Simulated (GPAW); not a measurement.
## Energy-loss spectra of TiSi2 (Zhiqinite) at finite momentum

What would EELS show for TiSi2 (Zhiqinite) at finite q? The cell comes from an older database entry, whose edges can differ from later determinations, mostly by under a per cent.

Main program and level: GPAW 26.7.0; DFT, LDA, plane-wave PAW (GPAW data sets), scalar-relativistic, RPA, finite momentum transfer.

The database entry behind the starting cell is an old determination (1939), so it need not match the best structure at ambient conditions.

**1. The structure**

Symmetry: Fddd, No. 70, orthorhombic system. The conventional cell has a = 4.773 Å, b = 8.236 Å, c = 8.523 Å, α = 90.00°, β = 90.00°, γ = 90.00°. Ti has 10 Si at 2.54 to 2.75 Å nearest. Si has 5 Ti at 2.54 to 2.75 Å and 5 Si at 2.54 to 2.75 Å nearest. Farther neighbours are not listed.

Structure file:

```
Ti Si
1.0
     0.00000    4.11800    4.26150
     2.38650    0.00000    4.26150
     2.38650    4.11800    0.00000
Ti Si
2 4
Cartesian
  2.3865 4.1180 4.2615
  3.5797 6.1770 6.3922
  2.3865 6.8606 4.2615
  2.3865 1.3754 4.2615
  1.1932 3.4344 2.1307
  1.1932 0.6836 2.1307
```

**2. Ground state**

The self-consistent density comes first; it also tells whether there is a gap, which decides the occupations and the need for a Drude term.

This step: DFT, LDA, plane-wave PAW (GPAW data sets), scalar-relativistic, ground state (GPAW 26.7.0).

gs.py

```python
from ase import Atoms
from ase.dft.bandgap import bandgap
from gpaw import GPAW, PW, FermiDirac

atoms = Atoms(['Ti', 'Ti', 'Si', 'Si', 'Si', 'Si'],
              cell=[[0.000000000000, 4.118000000000, 4.261500000000],
                    [2.386500000000, 0.000000000000, 4.261500000000],
                    [2.386500000000, 4.118000000000, 0.000000000000]],
              scaled_positions=[[0.500000000000, 0.500000000000, 0.500000000000],
                                [0.750000000000, 0.750000000000, 0.750000000000],
                                [0.833000000000, 0.167000000000, 0.833000000000],
                                [0.167000000000, 0.833000000000, 0.167000000000],
                                [0.417000000000, 0.083000000000, 0.417000000000],
                                [0.083000000000, 0.417000000000, 0.083000000000]],
              pbc=[True, True, True])
atoms.calc = GPAW(mode=PW(500), xc='LDA', kpts={'size': (6, 6, 6), 'gamma': True},
                  occupations=FermiDirac(0.05), maxiter=150, txt='gs.txt')
print('energy (eV)', atoms.get_potential_energy())
print('Fermi level (eV)', atoms.calc.get_fermi_level())
print('valence electrons', atoms.calc.get_number_of_electrons())
print('gap (eV)', bandgap(atoms.calc, output=None)[0])
print('direct gap (eV)', bandgap(atoms.calc, direct=True, output=None)[0])
atoms.calc.write('gs.gpw')
```

The run is started by

```
$ OMP_NUM_THREADS=1 python gs.py
```

Numbers of over 12 decimals in the logs are rounded to 6 here.

Output:

```text
__  _  _
 | _ |_)|_||  |
 |__||  | ||/\| - 26.7.0

Versions:
  Python: 3.12.14
  ASE:    3.29.0
  Numpy:  2.5.5
  Scipy:  1.18.1
  Libxc:  7.0.0

Input parameters:
  mode=PW(ecut=500.0),
  kpts=MonkhorstPack(size=(6, 6, 6), gamma=True),
  maxiter=150,
  occupations=Occupations(name='fermi-dirac', width=0.05, fixmagmom=False),
  xc=XC(name='LDA')

Diagonalizing LCAO Hamiltonian
Converting LCAO to pw mode

[...]
| band index |      eig [eV] | occ [0-2] |
|          0 |       -46.120 |     2.000 |
|        ... |               |           |
|         13 |         5.725 |     2.000 |
|         14 |         5.740 |     2.000 |
[...]
|         26 |        13.222 |     0.000 |
|         27 |        13.246 |     0.000 |

No gap
No difference between direct/indirect transitions

--- standard output ---
energy (eV) -42.596646
Fermi level (eV) 9.588669
valence electrons 40.0
gap (eV) 0.0
direct gap (eV) 0.0
[key lines of the parts left out:]
Converged in 11 steps
Free energy:     -42.603919
dipole moment: (-5.112370, -8.821597, -9.129003)  # |e|*Ang
```

It took 77 s on 1 thread of Arm Neoverse V1, shared host; peak memory 0.25 GiB.

This step gave:

| Item | Value |
| --- | --- |
| energy | -42.60 eV |
| Fermi energy | 9.589 eV |
| electrons | 40 |

There are states at the Fermi level within the smearing, so the occupations stay smeared.

**3. Bands for the response**

At the fixed density, many empty bands are solved on the mesh of the response, since the spectrum sums over them.

This step: DFT, LDA, plane-wave PAW (GPAW data sets), scalar-relativistic, bands at fixed density (GPAW 26.7.0).

nscf.py

```python
from ase.dft.bandgap import bandgap
from gpaw import GPAW, FermiDirac

calc = GPAW('gs.gpw').fixed_density(kpts={'size': (8, 8, 8), 'gamma': True}, nbands=87, convergence={'bands': 81},
                                    occupations=FermiDirac(0.05), txt='nscf.txt')
print('gap (eV)', bandgap(calc, output=None)[0])
print('direct gap (eV)', bandgap(calc, direct=True, output=None)[0])
print('top band over the Fermi level (eV)', min(calc.get_eigenvalues(kpt=k)[80] for k in range(len(calc.get_ibz_k_points()))) - calc.get_fermi_level())
calc.write('full.gpw', mode='all')
```

The run is started by

```
$ OMP_NUM_THREADS=1 python nscf.py
```

Output:

```text
Diagonalizing LCAO Hamiltonian
Converting LCAO to pw mode
convergence criteria:
- Maximum integral of absolute [eigenst]ate change: 4e-08 eV^2 / valence electron
maximum number of iterations: 150

SCF iterations
|iter     |      energy | eigst |  dens |
|iter:   1||             | +3.59 |       |
|iter:   2||             | +2.34 |       |
|iter:   3||             | +1.42 |       |
[...]
|iter:  15||             | -6.73 |       |
|iter:  16||             | -7.17 |       |
|iter:  17||             | -7.52c|       |
SCF steps: 17
  __  _  _
 | _ |_)|_||  |
 |__||  | ||/\| - 26.7.0

Versions:
  Python: 3.12.14
  ASE:    3.29.0
  Numpy:  2.5.5
  Scipy:  1.18.1
  Libxc:  7.0.0

Input parameters:
  mode=PW(ecut=500.0),
  convergence={'bands': 81},
  gpts=array([32, 32, 32]),
  kpts=MonkhorstPack(size=(8, 8, 8), gamma=True),
  maxiter=150,
  nbands=87,
  occupations=Occupations(name='fermi-dirac', width=0.05, fixmagmom=False),
  parallel={},
  xc=XC(name='LDA')

--- standard output ---
gap (eV) 0.0
direct gap (eV) 0.0
top band over the Fermi level (eV) 32.040243
```

The job ended after 12 min (1 thread; peak memory 0.55 GiB).

**4. Loss at finite momentum**

At finite momentum transfer the loss function −Im 1/ε shows plasmons and single-particle transitions.

This step: DFT, LDA, plane-wave PAW (GPAW data sets), scalar-relativistic, RPA, finite momentum transfer (GPAW 26.7.0).

eels.py

```python
import numpy as np
from gpaw.response.df import DielectricFunction

df = DielectricFunction('full.gpw', frequencies={'type': 'nonlinear', 'domega0': 0.03, 'omega2': 8},
                        ecut=50,
                        eta=0.15,
                        nbands=81,
                        txt='df.txt')
for i, q_c in enumerate([[0.1250000000, 0.0000000000, 0.0000000000], [0.2500000000, 0.0000000000, 0.0000000000], [0.3750000000, 0.0000000000, 0.0000000000]]):
    df.get_eels_spectrum(xc='RPA', q_c=np.array(q_c), filename=f'eels_{i}.csv')
```

The run is started by

```
$ OMP_NUM_THREADS=1 python eels.py
```

Output:

```text
Using integrator: PointIntegrator
NonLinearFrequencyDescriptor(from 0.000 to 90.926 eV, 532 points)
Nonperiodic BCs:  [False False False]
Using integrator: PointIntegrator
NonLinearFrequencyDescriptor(from 0.000 to 90.926 eV, 532 points)
Nonperiodic BCs:  [False False False]
Using integrator: PointIntegrator

Calculating chi0 body with:
    Ground state adapter containing:
    Number of spins: 1
    Number of kpoints: 512
    Number of irreducible kpoints: 95
    Number of completely occupied states: 17
    Number of partially occupied states: 22

    Linear response parametrization:
    q_c: [0.125, 0.0, 0.0]
    Number of frequency points: 532
    Planewave cutoff: 50.0
    Number of bands: 81
    Number of planewaves: 70
    Broadening (eta): 0.15

Integrating chi0 body.

Symmetries of q_c:
    Direct symmetries (Uq -> q): 1
    Indirect symmetries (TUq -> q): 0
In total 1 allowed symmetries.

  ( 1  0  0)
  ( 0  1  0)
  ( 0  0  1)

512 groups of equivalent kpoints. 0.0% reduction.

Integral kind: spectral function
```

Wall time 14 min (1 thread); peak memory 0.38 GiB.

Read-outs, printed or worked out from the files:

```
centre of weight of the strongest loss peak in the window : 19.55 eV
```

The loss function −Im 1/ε(q,E) has structure finer than the step of the table below, so its rows give means over 1 eV, whole bins alone (the curve runs from 0 to 31.9 eV). Peaks (eV: height): q = 0.21 Å⁻¹ 19.6: 8.20; q = 0.42 Å⁻¹ 19.9: 6.70; q = 0.63 Å⁻¹ 20.6: 5.45.

The momentum lies along (-0.78, 0.45, 0.44); shown as far as the bands summed reach, 32 eV; sum at mesh points, not converged in k. Loss function −Im 1/ε(q,E) against energy loss; means over each step:

```
energy loss (eV)  q = 0.21 Å⁻¹  q = 0.42 Å⁻¹  q = 0.63 Å⁻¹
               1        0.0220        0.0146        0.0114
               2        0.0389        0.0311        0.0274
               3        0.0431        0.0412        0.0391
               4        0.0498        0.0527        0.0550
               5        0.0494        0.0578        0.0676
               6        0.0519        0.0637        0.0791
               7        0.0595        0.0725        0.0904
               8        0.0699        0.0833        0.1000
               9        0.0830        0.0990         0.118
              10         0.101         0.120         0.148
              11         0.126         0.148         0.181
              12         0.154         0.177         0.217
              13         0.196         0.215         0.245
              14         0.269         0.288         0.311
              15         0.379         0.388         0.423
              16         0.592         0.584         0.571
              17          1.08         0.959         0.833
              18          2.37          1.84          1.34
              19          6.20          4.33          2.57
              20          6.58          6.35          4.55
              21          2.96          3.96          4.79
              22          1.38          1.87          2.83
              23         0.743         0.946          1.43
              24         0.473         0.577         0.827
              25         0.320         0.385         0.548
              26         0.231         0.277         0.380
              27         0.171         0.209         0.275
              28         0.135         0.169         0.222
              29         0.116         0.139         0.177
              30         0.104         0.119         0.150
              31        0.0934         0.107         0.130
```

**5. Results**

| Item | Value |
| --- | --- |
| centre of weight of the strongest loss peak in the window (loss at finite momentum, q = 0.21 per Å) | 19.5 eV |

**Reading.** At q = 0.21 Å⁻¹ the loss function has distinct maxima near 19.5 eV. Loss at finite momentum: the centre of weight of the main loss peak, taken over the points above half height, moves from 19.5 eV at q = 0.21 Å⁻¹ to 20.6 eV at 0.63 Å⁻¹. Heights and fine structure depend on the k-mesh and the broadening typed. The window ends at 32 eV, and stronger loss can lie above it. 

[Machine, clock and banner lines and Python warnings are left out of the logs.]

[Logs are printed without paths, hosts, clocks, repeated set-up lines and the standing remarks that a program may print on its own settings, such as how far it seeks lower states.]

[Hosts, paths, dates, database ids (printed as entryN), source tags and the programs' standing remarks are cut or masked in the printed files.]
